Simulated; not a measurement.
# Charge state 0 of Te_Ta in LiTaO3 (R3c), part 3 of 3

Aim: the structure, spin and electronic states of Te_Ta in LiTaO3 (R3c) with charge 0. The model is a cell of 80 host atoms with 1 Ta taken out and 1 Te put in.

Plane-wave PAW DFT, PBEsol; relaxation and single points of a defect supercell.

So far. Step 3 (Levels and charges at this geometry): Under PBEsol at the first k-point of a 2×2×2 shifted mesh, the highest filled state is spin up, spread over 11 of 80 atoms, and the lowest empty one, 0.27 eV above it, is spin down, spread over 11 of 80 atoms.

## 4. A variation

Level of this step: plane-wave DFT, PBEsol; single point of a neutral defect supercell on the structure relaxed with PBEsol, settings changed.

The same structure is run with another model, to see what that does to the forces and levels; the change is named below.

The input, q0_M1.try0/input.yaml:

```yaml
crystal:
  lattice:
    - [5.13920616, 2.96712202, 9.18299694]
    - [-5.13920616, 2.96712202, 9.18299694]
    - [0.0, -5.93424415, 9.18299691]
  atoms:
    - { symbol: Li, position: [0.14194036, 0.14192586, 0.14144113] }
    - { symbol: Li, position: [0.38974023, 0.38978508, 0.38923526] }
    - { symbol: Te, position: [0.4988636, 0.49879672, 0.4983983] }
[... 8 atom lines left out ...]
    - { symbol: Li, position: [0.3907936, 0.39008459, 0.89321532] }
[... 2 atom lines left out ...]
    - { symbol: O, position: [0.43716396, 0.30018059, 0.61257029] }
[... 14 atom lines left out ...]
    - { symbol: O, position: [0.30011938, 0.61298179, 0.43672509] }
    - { symbol: Li, position: [0.13811491, 0.64218442, 0.64497376] }
[... 5 atom lines left out ...]
    - { symbol: O, position: [0.35754042, 0.55401145, 0.69190997] }
[... 11 atom lines left out ...]
    - { symbol: O, position: [0.61294898, 0.43717212, 0.29977744] }
[... 1 atom line left out ...]
    - { symbol: Li, position: [0.64538347, 0.1380474, 0.64187007] }
[... 4 atom lines left out ...]
    - { symbol: O, position: [0.69231534, 0.3576509, 0.55354319] }
[... 4 atom lines left out ...]
    - { symbol: Li, position: [0.6422677, 0.64531095, 0.13764873] }
[... 6 atom lines left out ...]
    - { symbol: O, position: [0.55402047, 0.69232058, 0.35709104] }
[... 11 atom lines left out ...]
    - { symbol: O, position: [0.80936282, 0.61182494, 0.9316069] }
  host:
    repeats: [2, 2, 2]
    atoms:
      - { symbol: Li, position: [0.28240328, 0.28240328, 0.28240328] }
      - { symbol: Li, position: [0.78240328, 0.78240328, 0.78240328] }
      # ... 8 more atoms of the perfect host
basis:
  ecutwfc: 420
  xc_grid: 2
hamiltonian:
  xc: pbesol
  hubbard: { sites: [{ species: Ta, l: d, u_eff: 3.0 }], double_counting: amf }
kpoints:
  mp_grid: { grid: [1, 1, 1], shift: [0.25, 0.25, 0.25] }
magnetization:
  spin_polarized: true
  initial_magnetization: 1
  spin_locking: { lock_magnetization: hard }
scf:
  occupations: { method: fixed }
  max_iter: 80
output:
  forces: true
  eigenvalues: true
  charged_corrections:
    epsilon: [5.06, 5.06, 5.17]
    static_epsilon: [42.66, 42.66, 37.55]
    defect_position: [0.499596, 0.499596, 0.499596]
```

Run with:

```
$ dft run input.yaml --threads 4 --pin off --max-ram 7536MiB --backend cpu --events-out ev --progress --plain --runs-dir out
```

Numbers of over 12 decimals in the logs are rounded to 6 here.

What it wrote:

```text
[...]
Li: projections on atomic orbitals take those of the free atom 1s2 2s1, of charge +0.00 (hamiltonian.pseudopotentials.projection_atoms); the dataset's partial waves leave at most 8.9e-11 of an orbital's norm unspanned inside its sphere
Te: projections on atomic orbitals take those of the free atom [Kr] 4d10 5s2 5p4, of charge +0.00 (hamiltonian.pseudopotentials.projection_atoms); the dataset's partial waves leave at most 7.8e-6 of an orbital's norm unspanned inside its sphere
Ta: projections on atomic orbitals take those of the free atom [Kr 4d10 4f14] 5s2 5p6 5d3 6s2, of charge +0.00 (hamiltonian.pseudopotentials.projection_atoms); the dataset's partial waves leave at most 6.0e-5 of an orbital's norm unspanned inside its sphere
O: projections on atomic orbitals take those of the free atom [He] 2s2 2p4, of charge +0.00 (hamiltonian.pseudopotentials.projection_atoms); the dataset's partial waves leave at most 1.9e-8 of an orbital's norm unspanned inside its sphere
[...]
Crystal: 80 atoms, lattice volume = 840.170 Å³
Basis set: ecut = 420 eV, 16399 PW (Γ), exchange–correlation on 150×150×150 points (8 copies of the dense FFT grid, shifted against one another)
Bands: 354, of which v1, the nominal top of the filled ones, is band 274 counted from 1 (273 counted from 0)
Symmetry: 1 space group operations
[...]
k-points: 1
[...]
Starting moments: Σ|m| = 1 μB on 80 of 80 sites
[...]
SCF iter   1: F=—  HF=-184264.927802 eV  |F-HF|=—  |Δ(HF+E_count)|=         —  Δρ=3.29e-2 (↑3.10e-2 ↓3.29e-2)  dr2=3.37e1  dr2_m=5.37e-2  M=1.000 μB ∫|m|=1.035 μB  β_m=0.30  ethr=3.10e-3  ⟨swp⟩=4.0  Hψ=2400  notcnv=0  defer=150
[...]
SCF iter  12: F=-184258.325668 eV  HF=-184258.325668 eV  |F-HF|=1.36e-8  |Δ(HF+E_count)|=   1.76e-7  Δρ=1.07e-6 (↑1.07e-6 ↓1.07e-6)  dr2=3.09e-8  dr2_m=1.14e-10  M=1.000 μB ∫|m|=1.087 μB  ethr=1.83e-11  ⟨swp⟩=13.0  Hψ=4466  notcnv=0
SCF 1 converged in 12 iterations: F = -184258.325668 eV  dr2 = 3.09e-8
[...]
SCF converged after 12 iterations
[...]
Magnetization: 1.0000 μB (274.0000 up, 273.0000 down)
Absolute magnetization: 1.0715 μB (∫|ρ↑−ρ↓|, with the PAW one-centre terms)
[...]
Per-site moments (μB) at R_I (Å): [(1.3151757076773285e-5, 0.843086), (-0.000200034, 0.834970), (0.120753, 0.820877), [... 77 left out ...]
Free energy (F): -184258.325668 eV
[...]
Internal energy: -184258.325668 eV  (E = F + TS)
E sigma→0 (E₀):  -184258.325668 eV
Fermi energy:    9.855263 (↑ 9.855263, ↓ 7.665055) eV
[...]
DFT+U double counting: amf (around mean field; hamiltonian.hubbard.double_counting)
--- Forces (eV/Å), atoms counted from 1 ---
  atom   1  Li     0.00060131    -0.00046797    -0.00650682
  atom   2  Li     0.00006626    -0.00112320    -0.00233506
  atom   3  Te    -0.00379639     0.00023987    -0.02252784
  [... 11 atoms left out ...]
  atom  15  O      0.00263847     0.00367388     0.00405083
  [... 14 atoms left out ...]
  atom  30  O      0.00665532    -0.00730561     0.00946449
  atom  31  Li    -0.00100110     0.00518566    -0.00257068
  [... 5 atoms left out ...]
  atom  37  O     -0.00778803    -0.00997590     0.00868872
  [... 11 atoms left out ...]
  atom  49  O     -0.00133217     0.00029065     0.00297026
  [... 1 atom left out ...]
  atom  51  Li    -0.00404786    -0.00123000    -0.00281857
  [... 4 atoms left out ...]
  atom  56  O      0.01530612    -0.00154009     0.00825024
  [... 11 atoms left out ...]
  atom  68  O     -0.00572017     0.01162544     0.01009643
  [... 12 atoms left out ...]
  max |Σ_I F_I| component: 1.00e-4 eV/Å
--- Band table (eV) ---
[...]
Occupation matrices written to <dir>
```

Run time: 64 s. Hardware: 4 threads of Arm Neoverse V1, shared host; peak memory 3.2 GiB.

The change under test: hamiltonian.hubbard. Keys that steer the run, such as step limits, occupations and the start, can differ too, as the input shows.

With another functional, other potentials or another cell content the total energies don't compare. The largest force component is 0.048 eV/Å, against 0.017 at the end of the first run.

## 5. Results

```yaml
charge: 0
total_moment: 1.00 μB, locked in the input
energy_gained_in_the_first_finished_relaxation_of_this_state_as_set_up: 1.55 eV, from the randomly displaced start
largest_displacement_from_the_ideal_sites: 0.09 Å
neighbours_of_te3: O 1.99, O 1.99, O 1.99, O 2.10, O 2.10, O 2.10 Å
move_of_te3_off_its_site: 0.02 Å
highest_filled_state_at_the_first_k_point: spin up, spread over 11 of 80 atoms
lowest_empty_state_at_the_first_k_point: 0.27 eV above it, spin down, spread over 11 of 80 atoms
largest_moment_in_an_atom_s_sphere: 0.12 μB on Te3
largest_contact_hyperfine_coupling: -19250 MHz (125Te, Te3)
```

In words: At charge 0 the cell relaxes by 1.55 eV from its start (a figure that depends in part on that start) in its first finished relaxation; after the last one (PBEsol) atoms stand up to 0.09 Å from the ideal sites; at the first k-point the highest filled state is spread over 11 of 80 atoms and the lowest empty one lies 0.27 eV above it. place-levels (PBEsol) holds charge 0 at 1 μB, and puts (0/−1) at 2.09 eV above the valence top, with a gap of 3.85 eV. The energy fell by 1.546 eV from the randomly displaced start; against the sites as typed, O37 ends farthest off, by 0.09 Å, once the mean shift is taken out. What this leaves open: PBEsol makes the gap too small and tends to spread out bound carriers; spin–orbit coupling, which can matter with heavy atoms, is left out; force components of up to 0.13 eV/Å remain in a run at the final settings.

[Logs are printed without paths, hosts, clocks, repeated set-up lines and the standing remarks that a program may print on its own settings, such as how far it seeks lower states.]

[Hosts, paths, dates, database ids (printed as entryN), source tags and the programs' standing remarks are cut or masked in the printed files.]

[A defect's name tells the site on which it was built; relaxed atoms can leave that site.]

[For some hosts the program warned that the k-mesh of the response run may be too coarse for force constants and the static dielectric constant; such warnings are not shown here.]
